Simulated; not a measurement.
# Be3N2 (P6_3/mmc): G0W0 under other settings

Aim: change settings of a G0W0 run on Be3N2 (P6_3/mmc) and see what moves.

Program: an electronic-structure code. Level of theory: G0W0 on LDA, plane waves, PAW; PAW set soft_1. Results are calculated unless marked as measured.

## 1. The starting structure

Symmetry: P6_3/mmc, No. 194, hexagonal system. Conventional cell: a = 2.842 Å, b = 2.842 Å, c = 9.747 Å, α = 90.00°, β = 90.00°, γ = 120.00°. Be has 4 N at 1.67 to 1.81 Å nearest. Nearest to Be lie 3 N at 1.64 Å. Nearest to N lie 6 Be at 1.81 Å. Nearest to N lie 5 Be at 1.64 to 1.67 Å. Farther neighbours and most contacts between anions are not listed.

As a file:

```xyz
10
Lattice="2.8417 0.0000 0.0000 -1.4208 2.4610 0.0000 0.0000 0.0000 9.7468" Properties=species:S:1:pos:R:3 pbc="T T T"
Be    0.0000    1.6406    0.7650
Be    1.4208    0.8203    5.6384
Be    1.4208    0.8203    8.9819
Be    0.0000    1.6406    4.1084
Be    0.0000    0.0000    2.4367
Be    0.0000    0.0000    7.3101
N     0.0000    0.0000    0.0000
N     0.0000    0.0000    4.8734
N     0.0000    1.6406    2.4367
N     1.4208    0.8203    7.3101
```

The cell and positions are those that the Materials Project relaxed with its own functionals (PBE, PBE+U or r2SCAN), kept fixed.

## 2. The base run: 6×6×2 mesh, 173 empty bands, screening to 108 eV, PAW set soft_1 files

Now the one-shot GW correction: screening in the RPA, then the self-energy of the levels asked for. This step takes PAW set soft_1 files.

File input.yaml:

```yaml
crystal:
  lattice:
    - [2.8416792263, 0.0, 0.0]
    - [-1.4208396132, 2.4609663994, 0.0]
    - [0.0, 0.0, 9.74684101]
  atoms:
    - { symbol: Be, position: [0.33333333, 0.66666667, 0.07848597] }
    - { symbol: Be, position: [0.66666667, 0.33333333, 0.57848597] }
    - { symbol: Be, position: [0.66666667, 0.33333333, 0.92151403] }
    - { symbol: Be, position: [0.33333333, 0.66666667, 0.42151403] }
    - { symbol: Be, position: [0.0, 0.0, 0.25] }
    - { symbol: Be, position: [0.0, 0.0, 0.75] }
    - { symbol: "N", position: [0.0, 0.0, 0.0] }
    - { symbol: "N", position: [0.0, 0.0, 0.5] }
    - { symbol: "N", position: [0.33333333, 0.66666667, 0.25] }
    - { symbol: "N", position: [0.66666667, 0.33333333, 0.75] }
kpoints:
  mp_grid: { grid: [6, 6, 2] }
hamiltonian:
  xc: lda
  pseudopotentials: { kind: paw, paw: { folder: soft_1 }, xc_functional: pbe }
scf:
  occupations: { method: fixed }
gw:
  n_empty_bands: 173
  ecut_chi: 108
  qp_bands: [v3, c3]
  qp_kpoints: band_edges
  screening: { model: contour_deformation }
```

Started as:

```bash
$ dft run input.yaml --threads 3 --pin off --max-ram 92160MiB --backend cuda --events-out ev --progress --plain --runs-dir out --devices 1 --max-vram 13GiB
```

Numbers of over 12 decimals in the logs are rounded to 6 here.

Log:

```text
GPUs: using 1 of 1 available (devices: 1).
Engine: dft, x86_64-unknown-linux-gnu
Pseudopotentials: kind: paw
Pseudopotential: Be, paw, valence charge 2, recommended cutoff 420 eV (normal), soft_1/Be.paw
Pseudopotential: N, paw, valence charge 5, recommended cutoff 420 eV (normal), soft_1/N.paw
Functional definition: SPW92
  exchange = slater_x
  correlation = pw_c
device memory: the entry about to start is reckoned to put 0.7 GiB on a device that reports 52.5 GiB free (of which the cap on the GPU budget leaves the run 13.0 GiB)
GPU FFT provider: cuFFT
GPU libraries: cuBLAS 13.8.2, cuFFT 12.4.0, cuSOLVER 12.3.4
Crystal: 10 atoms, lattice volume = 68.162 Å³
Basis set: ecut = 420 eV, 1329 PW (Γ)
Bands: 26, of which v1, the nominal top of the filled ones, is band 16 counted from 1 (15 counted from 0)
Symmetry: 24 space group operations
Space group: P63/mmc (ITA 194), of the structure as read, at distance tolerance 4.1e-5 Å
k-points: 14 of 72
Non-local potential: Be, projectors of the file, l = 0: 2, l = 1: 2, l = 2: 1
Non-local potential: N, projectors of the file, l = 0: 2, l = 1: 2, l = 2: 1
PAW form: soft (Blöchl's): semilocal exchange-correlation on the pseudo side does not see the compensation charge
PAW frozen core: Be, regenerated for the run's functional, and the local potential with it (the file was generated under x = pbe(κ = 0.804, μ = 0.219515), c = pbe(β = 0.066725))
PAW frozen core: N, regenerated for the run's functional, and the local potential with it (the file was generated under x = pbe(κ = 0.804, μ = 0.219515), c = pbe(β = 0.066725))
PAW one-centre angular grid: Be, 110 points (default); XC on 64 Gauss nodes
PAW one-centre angular grid: N, 110 points (default); XC on 64 Gauss nodes
Initial density: superposition of atomic densities (chi_scale 0.1, normalization cell, long waves kept (reshape's long-wave potential 0.01 eV rms))
Initial wavefunctions: pseudopotential atomic-orbital guess
GPU buffer pool allocated for 28800 grid points (all kernels)
GPU transforms: local potential and band sums: pruned to the plane-wave sphere, on 20×20×72
Functional: x = slater, c = lda
SCF iter   1: F=—  HF=-2040.461576 eV  |F-HF|=—  |Δ(HF+E_count)|=         —  Δρ=1.22e-1  dr2=1.15e1  ethr=3.10e-3  ⟨swp⟩=4.0  Hψ=1538  notcnv=0  defer=100
preconditioner: auto → none  [insulator: Δε(μ)=4.831 eV  Ē_g=15.801 eV  n_scr=6 (ndim 8)  ℏωp=25.4 eV  f_vac=0.000  ε∞_Penn≈3.6]
SCF iter   2: F=—  HF=-2037.199617 eV  |F-HF|=—  |Δ(HF+E_count)|=    3.26e0  Δρ=6.33e-2  dr2=1.62e0  ethr=3.10e-3  ⟨swp⟩=3.0  Hψ=877  notcnv=0  defer=100
SCF iter   3: F=—  HF=-2036.763917 eV  |F-HF|=—  |Δ(HF+E_count)|=   4.36e-1  Δρ=2.01e-2  dr2=1.65e-1  ethr=3.10e-3  ⟨swp⟩=2.1  Hψ=681  notcnv=0  defer=105
[...]
E_vxc        = -430.192010  (∫ρ·V_xc dr)
  E_paw        = -804.293325  (= ΣΔE_a)
  E_vpaw       = -96.461586  (= ΣTr[D̂ρ^β])
  E_aug_tail   = 0.003385  (compensation charges beyond the density's cutoff)
  E_ewald      = -1190.027271
  E_core_change = 0.501899  (= ΣΔE_core)
  E_smearing   = -0.000000  (= −TS)
  E_closure    = 0.000000  (closes the sum)
  Σ components = -2036.732270   (vs F -2036.732270, Δ=0.00e0)
--- Band table (eV; the first three rows and the last of 14) ---
  k-point 0: bands = [... 12 lower, 7.1846, 7.2861, 7.6785, 7.6785, 13.8971, 14.8229, 15.3851, 15.9181, ... 6 higher]
  k-point 1: bands = [... 12 lower, 7.4856, 7.4856, 7.4856, 7.4856, 14.5199, 14.5199, 15.7075, 15.7075, ... 6 higher]
  k-point 2: bands = [... 12 lower, 6.5929, 6.6739, 7.0892, 7.3122, 14.6381, 14.7107, 15.3460, 15.6634, ... 6 higher]
  k-point 13: bands = [... 12 lower, 4.6712, 4.6712, 6.0346, 6.0346, 13.6109, 13.6109, 14.2840, 14.2840, ... 6 higher]
--- G₀W₀: contour deformation, 6 samples at zero and on the imaginary axis and 2 off it, 72 q-points, 173 empty bands' worth ---
  eigenvalues of the whole cell's RPA ε∞ on this k-mesh (on a slab, of 1 + 4πα/V) = 4.3557, 4.3557, 5.3038; static W/v taken at q = 0 is 0.217331
  bands read: the sum over 189 bands ends inside a degenerate multiplet in 7 slots, whose members it reads at an even weight; the widest, k=1: bands 189 to 192 (counted from 1) at 1/4 each
  gw.qp_kpoints: band_edges: 11 of 14 stored k-points solved, in 1 pass; an edge of the gap read off the rows below is read off those points alone
    valence top: of the k-points left out ik 9 came nearest to being solved in a further pass, in band 15 (counted from 1, as in the quasiparticle table): it holds the edge there only if its correction is more favourable than any solved in that band by at least 0.902 eV; those differ by 0.364 eV
    conduction bottom: of the k-points left out ik 11 came nearest to being solved in a further pass, in band 17 (counted from 1, as in the quasiparticle table): it holds the edge there only if its correction is more favourable than any solved in that band by at least 2.235 eV; those differ by 0.289 eV
    ik  band        ε_KS         Σx   Σc(E_QP)       V_xc       Z   E_QP_lin       E_QP  E_QP is
     0    14      7.2861   -21.6202     3.0578   -18.0892  0.7957     6.8113     6.8128  root
     0    15      7.6785   -22.2201     3.2123   -18.4987  0.7985     7.1676     7.1695  root
     0    16      7.6785   -22.2201     3.2123   -18.4987  0.7985     7.1676     7.1695  root
     0    17     13.8971    -9.5713    -4.6835   -15.2706  0.8146    14.9206    14.9130  root
     0    18     14.8229    -9.2046    -5.0666   -15.4584  0.8087    16.0220    16.0102  root
     0    19     15.3851    -7.7954    -4.9385   -13.9551  0.8206    16.6177    16.6063  root
     1    14      7.4856   -22.0808     3.2559   -18.2846  0.7980     6.9432     6.9453  root
     1    15      7.4856   -22.0808     3.2559   -18.2846  0.7980     6.9432     6.9453  root
[...]
13    16      6.0346   -20.8721     3.3170   -16.8637  0.7911     5.3391     5.3431  root
    13    17     13.6109    -6.3193    -4.4909   -11.8127  0.8308    14.6203    14.6134  root
    13    18     13.6109    -6.3193    -4.4909   -11.8127  0.8308    14.6203    14.6134  root
    13    19     14.2840    -7.3189    -4.7733   -13.3583  0.8186    15.5627    15.5501  root
[key lines of the parts left out:]
SCF converged after 9 iterations
Free energy (F): -2036.732270 eV
Fermi energy:    7.678545 eV
```

It took 7.7 s on 1 × NVIDIA H100 80GB HBM3 (shared by 6 runs) with 3 threads of AMD EPYC 7R13 (Zen 3), shared host; peak memory 1.1 GiB.

This step gave:

```yaml
bands_summed: 189
rpa_eps_infinity_on_this_mesh_eigenvalues: 4.356, 4.356, 5.304
plane_waves_in_the_screening_matrix: 191
q_points_in_the_mesh: 72
g0w0_gap_on_the_mesh: 4.677 eV
k_of_the_valence_top: 0, 0, 0
k_of_the_conduction_bottom: 0, -0.5, 0
starting_gap_on_the_mesh: 3.261 eV
z_at_the_valence_top: 0.7985
z_at_the_conduction_bottom: 0.8364
least_direct_g0w0_gap_on_the_computed_points: 6.206 eV
```

The gap on the mesh goes from 3.26 eV to 4.68 eV, a correction of +1.42 eV. Between the two edge states, bare exchange in place of the xc potential would open the gap by 8.69 eV, and correlation takes back 7.27 eV.

## 3. Variant: all filled levels at the zone centre

Edit input.yaml of step 2 so:

```diff
@@ -24,6 +24,6 @@
 gw:
-  n_empty_bands: 173
-  ecut_chi: 108
-  qp_bands: [v3, c3]
-  qp_kpoints: band_edges
+  n_empty_bands: 154
+  ecut_chi: 100
+  qp_bands: [lowest, c2]
+  qp_kpoints: [[0, 0, 0]]
   screening: { model: contour_deformation }
```

Log:

```text
GPUs: using 1 of 1 available (devices: 1).
[...]
GPU FFT provider: cuFFT
GPU libraries: cuBLAS 13.8.2, cuFFT 12.4.0, cuSOLVER 12.3.4
Crystal: 10 atoms, lattice volume = 68.162 Å³
Basis set: ecut = 420 eV, 1329 PW (Γ)
Bands: 26, of which v1, the nominal top of the filled ones, is band 16 counted from 1 (15 counted from 0)
Symmetry: 24 space group operations
[...]
k-points: 14 of 72
[...]
GPU buffer pool allocated for 28800 grid points (all kernels)
[...]
SCF iter   1: F=—  HF=-2040.461576 eV  |F-HF|=—  |Δ(HF+E_count)|=         —  Δρ=1.22e-1  dr2=1.15e1  ethr=3.10e-3  ⟨swp⟩=4.0  Hψ=1538  notcnv=0  defer=100
[...]
SCF iter   9: F=-2036.732270 eV  HF=-2036.732270 eV  |F-HF|=8.34e-11  |Δ(HF+E_count)|=   3.82e-8  Δρ=5.41e-7  dr2=1.44e-10  ethr=3.13e-10  ⟨swp⟩=8.3  Hψ=1515  notcnv=0
SCF 1 converged in 9 iterations: F = -2036.732270 eV  dr2 = 1.44e-10
[...]
NSCF: frozen V_eff on 14 k-points, pencils in batches of 32, up to order 104
[...]
NSCF: frozen V_eff on 14 k-points
G₀W₀ screening: q 1/14
[... further progress lines ...]
SCF converged after 9 iterations
Free energy (F): -2036.732270 eV
[...]
Internal energy: -2036.732270 eV  (E = F + TS)
E sigma→0 (E₀):  -2036.732270 eV
Fermi energy:    7.678545 eV
[...]
--- Band table (eV; the first three rows and the last of 14) ---
  k-point 0: bands = [... 12 lower, 7.1846, 7.2861, 7.6785, 7.6785, 13.8971, 14.8229, 15.3851, 15.9181, ... 6 higher]
  k-point 1: bands = [... 12 lower, 7.4856, 7.4856, 7.4856, 7.4856, 14.5199, 14.5199, 15.7075, 15.7075, ... 6 higher]
  k-point 2: bands = [... 12 lower, 6.5929, 6.6739, 7.0892, 7.3122, 14.6381, 14.7107, 15.3460, 15.6634, ... 6 higher]
  k-point 13: bands = [... 12 lower, 4.6712, 4.6712, 6.0346, 6.0346, 13.6109, 13.6109, 14.2840, 14.2840, ... 6 higher]
[...]
0     1     -8.5054   -26.6829     8.8081   -16.5714  0.7630    -9.8124    -9.8087  root
     0     2     -7.9804   -26.6512     8.7063   -16.8028  0.7367    -9.1056    -9.1225  root
     0     3     -7.2814   -27.0530     8.6375   -17.0804  0.7399    -8.6625    -8.6165  root
     0     4     -6.3496   -27.5313     8.4640   -17.8608  0.7490    -7.5937    -7.5561  root
     0     5      0.0850   -19.8739     4.9349   -13.9250  0.7255    -0.9247    -0.9290  root
     0     6      2.3880   -20.2294     4.1164   -15.1710  0.7705     1.4320     1.4459  root
     0     7      4.2236   -20.6827     3.8717   -16.0241  0.7745     3.4292     3.4367  root
     0     8      6.4904   -21.5431     3.3637   -17.6577  0.7949     5.9666     5.9687  root
[...]
0    15      7.6785   -22.2201     3.2709   -18.4987  0.7992     7.2266     7.2280  root
     0    16      7.6785   -22.2201     3.2709   -18.4987  0.7992     7.2266     7.2280  root
     0    17     13.8971    -9.5713    -4.6555   -15.2706  0.8153    14.9491    14.9409  root
     0    18     14.8229    -9.2046    -5.0373   -15.4584  0.8093    16.0519    16.0395  root
```

The job ended after 15 s (1 × NVIDIA H100 80GB HBM3 (shared by 6 runs) with 3 threads; peak memory 1.1 GiB; 9.2 s of CPU time).

Absolute levels on the run's own zero. QP, by row:

```
k index  band  KS (eV)  Sigma_x (eV)  Sigma_c (eV)  Vxc (eV)       Z  QP linearised (eV)  QP (eV)  source  doubts
      0     1   -8.505        -26.68         8.808    -16.57   0.763              -9.812   -9.809    root        
      0     2    -7.98        -26.65         8.706     -16.8  0.7367              -9.106   -9.123    root        
      0     3   -7.281        -27.05         8.637    -17.08  0.7399              -8.662   -8.617    root        
      0     4    -6.35        -27.53         8.464    -17.86   0.749              -7.594   -7.556    root        
      0     5    0.085        -19.87         4.935    -13.93  0.7255             -0.9247   -0.929    root        
      0     6    2.388        -20.23         4.116    -15.17  0.7705               1.432    1.446    root        
      0     7    4.224        -20.68         3.872    -16.02  0.7745               3.429    3.437    root        
      0     8     6.49        -21.54         3.364    -17.66  0.7949               5.967    5.969    root        
      0     9     6.49        -21.54         3.364    -17.66  0.7949               5.967    5.969    root        
      0    10    6.866        -21.55         3.122    -18.03  0.7964               6.467    6.468    root        
      0    11    6.866        -21.55         3.122    -18.03  0.7964               6.467    6.468    root        
      0    12    7.185        -21.99         3.496     -17.9  0.7979               6.595    6.598    root        
      0    13    7.185        -21.99         3.496     -17.9  0.7979               6.595    6.598    root        
      0    14    7.286        -21.62         3.112    -18.09  0.7964               6.865    6.867    root        
      0    15    7.678        -22.22         3.271     -18.5  0.7992               7.227    7.228    root        
      0    16    7.678        -22.22         3.271     -18.5  0.7992               7.227    7.228    root        
      0    17     13.9        -9.571        -4.655    -15.27  0.8153               14.95    14.94    root        
      0    18    14.82        -9.205        -5.037    -15.46  0.8093               16.05    16.04    root
```

Against the base:

```
              setting        base       variant
          empty bands         173           154
screening cutoff (eV)         108           100
         levels asked    v3 to c3  lowest to c2
         points asked  band edges   [[0, 0, 0]]
```

## 4. What came out

| Property | Result |
| --- | --- |
| base | 4.68 eV, 7.7 s |
| all filled levels at the zone centre | direct gap at the listed points 7.71 eV, 15 s |

**Reading.** All filled levels at the zone centre: only the listed points were computed; the least direct gap there is 7.71 eV, with empty bands, screening cutoff, levels asked and points asked changed against the base. All runs here use a coarse mesh and modest cutoffs; they test settings and are not final values.

[Paths, hosts, dates, memory and timing lines, banners, echoed tables and standing remarks are left out of the program output.]

[Logs are printed without paths, hosts, clocks, repeated set-up lines and the standing remarks that a program may print on its own settings, such as how far it seeks lower states.]

[Runs of the session that timed out or met a known fault of the program may be left out.]

[Cells called generated may have been cut or substituted from an entry of the Crystallography Open Database or the Materials Project.]

[Hosts, paths, dates, database ids (printed as entryN), source tags and the programs' standing remarks are cut or masked in the printed files.]
